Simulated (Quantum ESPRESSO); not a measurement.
**Collinear magnetic orders of CaCo2As2 with Quantum ESPRESSO**

Does CaCo2As2 prefer parallel or opposed moments, or none?

Program: Quantum ESPRESSO 7.5. Level of theory: PBE; plane waves with GBRV 1.5 PBE potentials, no spin-orbit coupling. Results are calculated unless marked as measured.

### 1. The starting structure

Symmetry: I4/mmm, No. 139, tetragonal system. The conventional cell has a = 4.009 Å, b = 4.009 Å, c = 10.094 Å, α = 90.00°, β = 90.00°, γ = 90.00°. Nearest to Ca lie 10 As at 3.15 to 3.67 Å and 8 Co at 3.22 Å. Nearest to Co lie 4 As at 2.31 Å and 4 Co at 2.83 Å and 4 Ca at 3.22 Å. Nearest to As lie 4 Co at 2.31 Å and 5 As at 2.76 to 3.64 Å and 5 Ca at 3.15 to 3.67 Å. Farther neighbours are not listed.

As a file:

```cif
data_structure
_symmetry_space_group_name_H-M 'P 1'
_symmetry_Int_Tables_number 1
_cell_length_a 5.7885
_cell_length_b 5.7885
_cell_length_c 5.7885
_cell_angle_alpha 139.482
_cell_angle_beta 139.482
_cell_angle_gamma 58.641
_cell_volume 81.10
loop_
_atom_site_label
_atom_site_type_symbol
_atom_site_fract_x
_atom_site_fract_y
_atom_site_fract_z
_atom_site_occupancy
Ca1 Ca 0.00000 0.00000 0.00000 1
Co2 Co 0.75000 0.25000 0.50000 1
Co3 Co 0.25000 0.75000 0.50000 1
As4 As 0.36348 0.36348 0.00000 1
As5 As 0.63652 0.63652 0.00000 1
```

The cell comes from Materials Project 2023-11-01, a database of computed structures, and need not be the stable phase.

### 2. Run 1, typed as ferro ++

The signs are those of the starting moments on the seeded atoms, the atoms that are given a moment.

pw.in

```
&CONTROL
  calculation = 'scf'
  prefix = 'pwscf'
  outdir = './tmp'
  pseudo_dir = './pseudo'
  disk_io = 'nowf'
/
&SYSTEM
  ibrav = 0
  celldm(1) = 8
  nat = 5
  ntyp = 3
  ecutwfc = 40
  ecutrho = 280
  nbnd = 39
  occupations = 'smearing'
  smearing = 'fd'
  degauss = 0.00367493
  nspin = 2
  starting_magnetization(1) = 0
  starting_magnetization(2) = 0.1176
  starting_magnetization(3) = 0
/
&ELECTRONS
  conv_thr = 1d-08
  electron_maxstep = 150
  mixing_beta = 0.3
/
ATOMIC_SPECIES
Ca     40.0780 ca_pbe_v1.uspp.F.UPF
Co     58.9332 co_pbe_v1.2.uspp.F.UPF
As     74.9216 as_pbe_v1.uspp.F.UPF
CELL_PARAMETERS alat
  -0.4734617648169    0.4734617648169    1.1921829531093
   0.4734617648169   -0.4734617648169    1.1921829531093
   0.4734617648169    0.4734617648169   -1.1921829531093
ATOMIC_POSITIONS crystal
Ca      0.0000000000    0.0000000000    0.0000000000
Co      0.7500000000    0.2500000000    0.5000000000
Co      0.2500000000    0.7500000000    0.5000000000
As      0.3634838400    0.3634838400    0.0000000000
As      0.6365161600    0.6365161600    0.0000000000
K_POINTS automatic
12 12 12 0 0 0
```

Command:

```console
$ OMP_NUM_THREADS=1 mpirun -n 4 pw.x -nk 4 -in pw.in > pw.out
```

Output:

```text
Program PWSCF v.7.5 starts

     Message from routine setup:
     using ibrav=0 with symmetry is DISCOURAGED, use correct ibrav instead

     K-points division:     npool     =       4
     Subspace diagonalization in iterative solution of the eigenvalue problem:

     G-vector sticks info
     --------------------
     sticks:   dense  smooth     PW     G-vecs:    dense   smooth      PW
     Sum        2279    1295    463                43251    18675    3975

     Using Slab Decomposition

     bravais-lattice index     =            0
     lattice parameter (alat)  =       8.0000  a.u.
     unit-cell volume          =     547.3217 (a.u.)^3
     number of atoms/cell      =            5
     number of atomic types    =            3
     number of electrons       =        54.00
     number of Kohn-Sham states=           39
     kinetic-energy cutoff     =      40.0000  Ry
     charge density cutoff     =     280.0000  Ry
     scf convergence threshold =      1.0E-08
     mixing beta               =       0.3000
     number of iterations used =            8  plain     mixing
     Exchange-correlation= SLA  PW   PBE  PBE
                           (   1   4   3   4   0   0   0)

     celldm(1)=   8.000000  celldm(2)=   0.000000  celldm(3)=   0.000000
     celldm(4)=   0.000000  celldm(5)=   0.000000  celldm(6)=   0.000000

     crystal axes: (cart. coord. in units of alat)
               a(1) = (  -0.473462   0.473462   1.192183 )
               a(2) = (   0.473462  -0.473462   1.192183 )
               a(3) = (   0.473462   0.473462  -1.192183 )

     reciprocal axes: (cart. coord. in units 2 pi/alat)
               b(1) = (  0.000000  1.056051  0.419399 )
               b(2) = (  1.056051  0.000000  0.419399 )
               b(3) = (  1.056051  1.056051  0.000000 )

     PseudoPot. # 1 for Ca read from file:
     ca_pbe_v1.uspp.F.UPF
     Pseudo is Ultrasoft + core correction, Zval = 10.0
     Generated by new atomic code, or converted to UPF format
     Using radial grid of  845 points,  6 beta functions with:
                l(1) =   0
                l(2) =   0
                l(3) =   1
                l(4) =   1
                l(5) =   2
                l(6) =   2
     Q(r) pseudized with  8 coefficients,  rinner =    1.500   1.500   1.500
                                                       1.500   1.500

     PseudoPot. # 2 for Co read from file:
     co_pbe_v1.2.uspp.F.UPF
     Pseudo is Ultrasoft + core correction, Zval = 17.0
     Generated by new atomic code, or converted to UPF format
     Using radial grid of  863 points,  6 beta functions with:
                l(1) =   0
                l(2) =   0
                l(3) =   1
                l(4) =   1
                l(5) =   2
                l(6) =   2
     Q(r) pseudized with  8 coefficients,  rinner =    1.200   1.200   1.200
                                                       1.200   1.200

     PseudoPot. # 3 for As read from file:
     as_pbe_v1.uspp.F.UPF
     Pseudo is Ultrasoft + core correction, Zval =  5.0
     Generated by new atomic code, or converted to UPF format
     Using radial grid of  875 points,  6 beta functions with:
                l(1) =   0
                l(2) =   0
                l(3) =   1
                l(4) =   1
                l(5) =   2
                l(6) =   2
     Q(r) pseudized with  8 coefficients,  rinner =    1.300   1.300   1.300
                                                       1.300   1.300

     atomic species   valence    mass     pseudopotential
     Ca               10.00    40.07800     Ca( 1.00)
     Co               17.00    58.93320     Co( 1.00)
     As                5.00    74.92160     As( 1.00)

     Starting magnetic structure
     atomic species   magnetization
     Ca              0.000
     Co              0.118
     As              0.000

     16 Sym. Ops., with inversion, found

   Cartesian axes

     site n.     atom                  positions (alat units)
         1        Ca     tau(   1) = (   0.0000000   0.0000000   0.0000000  )
         2        Co     tau(   2) = (  -0.0000000   0.4734618   0.5960915  )
         3        Co     tau(   3) = (   0.4734618  -0.0000000   0.5960915  )
         4        As     tau(   4) = (  -0.0000000  -0.0000000   0.8666785  )
         5        As     tau(   5) = (  -0.0000000  -0.0000000   1.5176874  )

     number of k points=   163  Fermi-Dirac smearing, width (Ry)=  0.0037

     Number of k-points >= 100: set verbosity='high' to print them.

     Dense  grid:    43251 G-vectors     FFT dimensions: (  60,  60,  60)

     Smooth grid:    18675 G-vectors     FFT dimensions: (  45,  45,  45)

     Check: negative core charge=   -0.000014
     Generating pointlists ...
     new r_m :   0.3071 (alat units)  2.4569 (a.u.) for type    1
     new r_m :   0.2249 (alat units)  1.7996 (a.u.) for type    2
     new r_m :   0.2249 (alat units)  1.7996 (a.u.) for type    3

     Initial potential from superposition of free atoms

     starting charge      51.9940, renormalised to      54.0000
     Starting wfcs are   44 randomized atomic wfcs

     Self-consistent Calculation

     iteration #  1     ecut=    40.00 Ry     beta= 0.30
     Davidson diagonalization with overlap
     ethr =  1.00E-02,  avg # of iterations =  3.8

     total energy              =    -744.84065178 Ry
     estimated scf accuracy    <      20.71948263 Ry

     total magnetization       =     2.35 Bohr mag/cell
     absolute magnetization    =     2.86 Bohr mag/cell

     iteration #  2     ecut=    40.00 Ry     beta= 0.30
     Davidson diagonalization with overlap
     ethr =  1.00E-02,  avg # of iterations =  3.0

     total energy              =    -751.56701667 Ry
     estimated scf accuracy    <      27.36646965 Ry

     total magnetization       =     0.17 Bohr mag/cell
     absolute magnetization    =     0.23 Bohr mag/cell

     iteration #  3     ecut=    40.00 Ry     beta= 0.30
     Davidson diagonalization with overlap
     ethr =  1.00E-02,  avg # of iterations =  2.0

     total energy              =    -752.21267003 Ry
     estimated scf accuracy    <       3.42984201 Ry

     total magnetization       =     0.82 Bohr mag/cell
     absolute magnetization    =     1.00 Bohr mag/cell

     [... further iterations left out ...]

     iteration # 14     ecut=    40.00 Ry     beta= 0.30
     Davidson diagonalization with overlap
     ethr =  1.23E-08,  avg # of iterations =  4.2

     total energy              =    -752.65252815 Ry
     estimated scf accuracy    <       0.00000156 Ry

     total magnetization       =     1.41 Bohr mag/cell
     absolute magnetization    =     1.56 Bohr mag/cell

     iteration # 15     ecut=    40.00 Ry     beta= 0.30
     Davidson diagonalization with overlap
     ethr =  2.88E-09,  avg # of iterations =  3.1

     total energy              =    -752.65252939 Ry
     estimated scf accuracy    <       0.00000029 Ry

     total magnetization       =     1.41 Bohr mag/cell
     absolute magnetization    =     1.56 Bohr mag/cell

     iteration # 16     ecut=    40.00 Ry     beta= 0.30
     Davidson diagonalization with overlap
     ethr =  5.28E-10,  avg # of iterations =  2.4

     total energy              =    -752.65252938 Ry
     estimated scf accuracy    <       0.00000018 Ry

     total magnetization       =     1.41 Bohr mag/cell
     absolute magnetization    =     1.56 Bohr mag/cell

     iteration # 17     ecut=    40.00 Ry     beta= 0.30
     Davidson diagonalization with overlap
     ethr =  3.27E-10,  avg # of iterations =  1.6

     Magnetic moment per site  (integrated on atomic sphere of radius R)
     atom   1 (R=0.307)  charge=  8.5732  magn=  0.0095
     atom   2 (R=0.225)  charge= 15.2866  magn=  0.6962
     atom   3 (R=0.225)  charge= 15.2866  magn=  0.6962
     atom   4 (R=0.225)  charge=  2.3867  magn=  0.0019
     atom   5 (R=0.225)  charge=  2.3867  magn=  0.0019

     End of self-consistent calculation

     Number of k-points >= 100: set verbosity='high' to print the bands.

     the Fermi energy is    12.2067 ev

!    total energy              =    -752.65252941 Ry
     estimated scf accuracy    <          8.9E-10 Ry
     smearing contrib. (-TS)   =      -0.00156970 Ry
     internal energy E=F+TS    =    -752.65095970 Ry

     The total energy is F=E-TS. E is the sum of the following terms:
     one-electron contribution =    -528.28306283 Ry
     hartree contribution      =     288.89188584 Ry
     xc contribution           =    -140.83701839 Ry
     ewald contribution        =    -372.42276433 Ry

     total magnetization       =     1.41 Bohr mag/cell
     absolute magnetization    =     1.56 Bohr mag/cell

     convergence has been achieved in  17 iterations

=------------------------------------------------------------------------------=
   JOB DONE.
=------------------------------------------------------------------------------=
```

Elapsed: 6 min, on 4 MPI ranks of Intel Xeon 6975P-C (Granite Rapids), shared host; peak memory 1 GiB; 22 min of CPU time.

Spin moment in the atom's sphere by atom:

```csv
atom,spin moment in the atom's sphere (μB)
Ca1,0.009
Co2,0.696
Co3,0.696
As4,0.002
As5,0.002
```

Read from the output:

| Item | Value |
| --- | --- |
| smearing term TS | 0.02136 eV |
| magnetization | 1.408 μB |
| absolute magnetization | 1.557 μB |
| final state | ferromagnetic |

### 3. Start 2: antiferro +−

pw.in, as its differences from that of step 2:

```diff
@@ -11,6 +11,6 @@
   nat = 5
-  ntyp = 3
+  ntyp = 4
   ecutwfc = 40
   ecutrho = 280
-  nbnd = 39
+  nbnd = 37
   occupations = 'smearing'
@@ -21,3 +21,4 @@
   starting_magnetization(2) = 0.1176
-  starting_magnetization(3) = 0
+  starting_magnetization(3) = -0.1176
+  starting_magnetization(4) = 0
 /
@@ -30,3 +31,4 @@
 Ca     40.0780 ca_pbe_v1.uspp.F.UPF
-Co     58.9332 co_pbe_v1.2.uspp.F.UPF
+Co1    58.9332 co_pbe_v1.2.uspp.F.UPF
+Co2    58.9332 co_pbe_v1.2.uspp.F.UPF
 As     74.9216 as_pbe_v1.uspp.F.UPF
@@ -38,4 +40,4 @@
 Ca      0.0000000000    0.0000000000    0.0000000000
-Co      0.7500000000    0.2500000000    0.5000000000
-Co      0.2500000000    0.7500000000    0.5000000000
+Co1     0.7500000000    0.2500000000    0.5000000000
+Co2     0.2500000000    0.7500000000    0.5000000000
 As      0.3634838400    0.3634838400    0.0000000000
```

Output:

```text
[banner, memory and clock lines left out]
Program PWSCF v.7.5 starts

     Message from routine setup:
     using ibrav=0 with symmetry is DISCOURAGED, use correct ibrav instead

     bravais-lattice index     =            0
     lattice parameter (alat)  =       8.0000  a.u.
     unit-cell volume          =     547.3217 (a.u.)^3
     number of atoms/cell      =            5
     number of atomic types    =            4
     number of electrons       =        54.00
     number of Kohn-Sham states=           37
     kinetic-energy cutoff     =      40.0000  Ry
     charge density cutoff     =     280.0000  Ry
     scf convergence threshold =      1.0E-08
     mixing beta               =       0.3000
     number of iterations used =            8  plain     mixing
     Exchange-correlation= SLA  PW   PBE  PBE
                           (   1   4   3   4   0   0   0)

     celldm(1)=   8.000000  celldm(2)=   0.000000  celldm(3)=   0.000000
     celldm(4)=   0.000000  celldm(5)=   0.000000  celldm(6)=   0.000000

     crystal axes: (cart. coord. in units of alat)
               a(1) = (  -0.473462   0.473462   1.192183 )
               a(2) = (   0.473462  -0.473462   1.192183 )
               a(3) = (   0.473462   0.473462  -1.192183 )

     reciprocal axes: (cart. coord. in units 2 pi/alat)
               b(1) = (  0.000000  1.056051  0.419399 )
               b(2) = (  1.056051  0.000000  0.419399 )
               b(3) = (  1.056051  1.056051  0.000000 )

     PseudoPot. # 1 for Ca read from file:
     ca_pbe_v1.uspp.F.UPF
     Pseudo is Ultrasoft + core correction, Zval = 10.0

     PseudoPot. # 2 for Co read from file:
     co_pbe_v1.2.uspp.F.UPF
     Pseudo is Ultrasoft + core correction, Zval = 17.0

     PseudoPot. # 3 for Co read from file:
     co_pbe_v1.2.uspp.F.UPF
     Pseudo is Ultrasoft + core correction, Zval = 17.0

     PseudoPot. # 4 for As read from file:
     as_pbe_v1.uspp.F.UPF
     Pseudo is Ultrasoft + core correction, Zval =  5.0

     atomic species   valence    mass     pseudopotential
     Ca               10.00    40.07800     Ca( 1.00)
     Co1              17.00    58.93320     Co( 1.00)
     Co2              17.00    58.93320     Co( 1.00)
     As                5.00    74.92160     As( 1.00)

     Starting magnetic structure
     atomic species   magnetization
     Ca              0.000
     Co1             0.118
     Co2            -0.118
     As              0.000

      8 Sym. Ops. (no inversion) found

   Cartesian axes

     site n.     atom                  positions (alat units)
         1        Ca     tau(   1) = (   0.0000000   0.0000000   0.0000000  )
         2        Co1    tau(   2) = (  -0.0000000   0.4734618   0.5960915  )
         3        Co2    tau(   3) = (   0.4734618  -0.0000000   0.5960915  )
         4        As     tau(   4) = (  -0.0000000  -0.0000000   0.8666785  )
         5        As     tau(   5) = (  -0.0000000  -0.0000000   1.5176874  )

     number of k points=   163  Fermi-Dirac smearing, width (Ry)=  0.0037

     Number of k-points >= 100: set verbosity='high' to print them.

     Dense  grid:    43251 G-vectors     FFT dimensions: (  60,  60,  60)

     Smooth grid:    18675 G-vectors     FFT dimensions: (  45,  45,  45)

     Check: negative core charge=   -0.000014
     Generating pointlists ...
     new r_m :   0.3071 (alat units)  2.4569 (a.u.) for type    1
     new r_m :   0.2249 (alat units)  1.7996 (a.u.) for type    2
     new r_m :   0.2249 (alat units)  1.7996 (a.u.) for type    3
     new r_m :   0.2249 (alat units)  1.7996 (a.u.) for type    4

     Initial potential from superposition of free atoms

     starting charge      51.9940, renormalised to      54.0000
     Starting wfcs are   44 randomized atomic wfcs

     Self-consistent Calculation

     iteration #  1     ecut=    40.00 Ry     beta= 0.30
     Davidson diagonalization with overlap
     ethr =  1.00E-02,  avg # of iterations =  3.3

     total energy              =    -745.44650120 Ry
     estimated scf accuracy    <      19.44772450 Ry

     total magnetization       =     0.00 Bohr mag/cell
     absolute magnetization    =     2.80 Bohr mag/cell

     iteration #  2     ecut=    40.00 Ry     beta= 0.30
     Davidson diagonalization with overlap
     ethr =  1.00E-02,  avg # of iterations =  3.0

     total energy              =    -751.48121895 Ry
     estimated scf accuracy    <      25.97928798 Ry

     total magnetization       =     0.00 Bohr mag/cell
     absolute magnetization    =     0.23 Bohr mag/cell

     [... further iterations left out ...]

     iteration # 26     ecut=    40.00 Ry     beta= 0.30
     Davidson diagonalization with overlap
     ethr =  1.90E-10,  avg # of iterations =  3.7

     total energy              =    -752.64576370 Ry
     estimated scf accuracy    <       0.00000011 Ry

     total magnetization       =     0.00 Bohr mag/cell
     absolute magnetization    =     0.01 Bohr mag/cell

     iteration # 27     ecut=    40.00 Ry     beta= 0.30
     Davidson diagonalization with overlap
     ethr =  1.90E-10,  avg # of iterations =  3.3

     Magnetic moment per site  (integrated on atomic sphere of radius R)
     atom   1 (R=0.307)  charge=  8.5703  magn=  0.0000
     atom   2 (R=0.225)  charge= 15.2938  magn= -0.0011
     atom   3 (R=0.225)  charge= 15.2937  magn=  0.0015
     atom   4 (R=0.225)  charge=  2.3836  magn=  0.0000
     atom   5 (R=0.225)  charge=  2.3836  magn=  0.0000

     End of self-consistent calculation

     Number of k-points >= 100: set verbosity='high' to print the bands.

     the Fermi energy is    12.2366 ev

!    total energy              =    -752.64576398 Ry
     estimated scf accuracy    <          4.0E-09 Ry
     smearing contrib. (-TS)   =      -0.00390123 Ry
     internal energy E=F+TS    =    -752.64186275 Ry

     The total energy is F=E-TS. E is the sum of the following terms:
     one-electron contribution =    -528.42674355 Ry
     hartree contribution      =     289.02148040 Ry
     xc contribution           =    -140.81383527 Ry
     ewald contribution        =    -372.42276433 Ry

     total magnetization       =     0.00 Bohr mag/cell
     absolute magnetization    =     0.00 Bohr mag/cell

     convergence has been achieved in  27 iterations
```

Run time: 9.2 min. Hardware: 4 MPI ranks; peak memory 0.99 GiB.

Spin moment in the atom's sphere by atom:

```csv
atom,spin moment in the atom's sphere (μB)
Ca1,0.0000
Co2,-0.0011
Co3,0.0015
As4,0.0000
As5,0.0000
```

This step gave:

```
smearing term TS       : 0.05308 eV
magnetization          : 0 μB
absolute magnetization : 0 μB
final state            : non-magnetic
```

(Continued in part 2 of 2.)

[Logs and program files are shortened in this print: banners, set-up blocks, solver, clock and traceback lines can be left out without a mark of their own.]

[Logs are printed without paths, hosts, clocks, repeated set-up lines and the standing remarks that a program may print on its own settings, such as how far it seeks lower states.]

[Hosts, paths, dates, database ids (printed as entryN), source tags and the programs' standing remarks are cut or masked in the printed files.]

[Where a cell is said to come from a database of computed structures, the database is the Materials Project.]
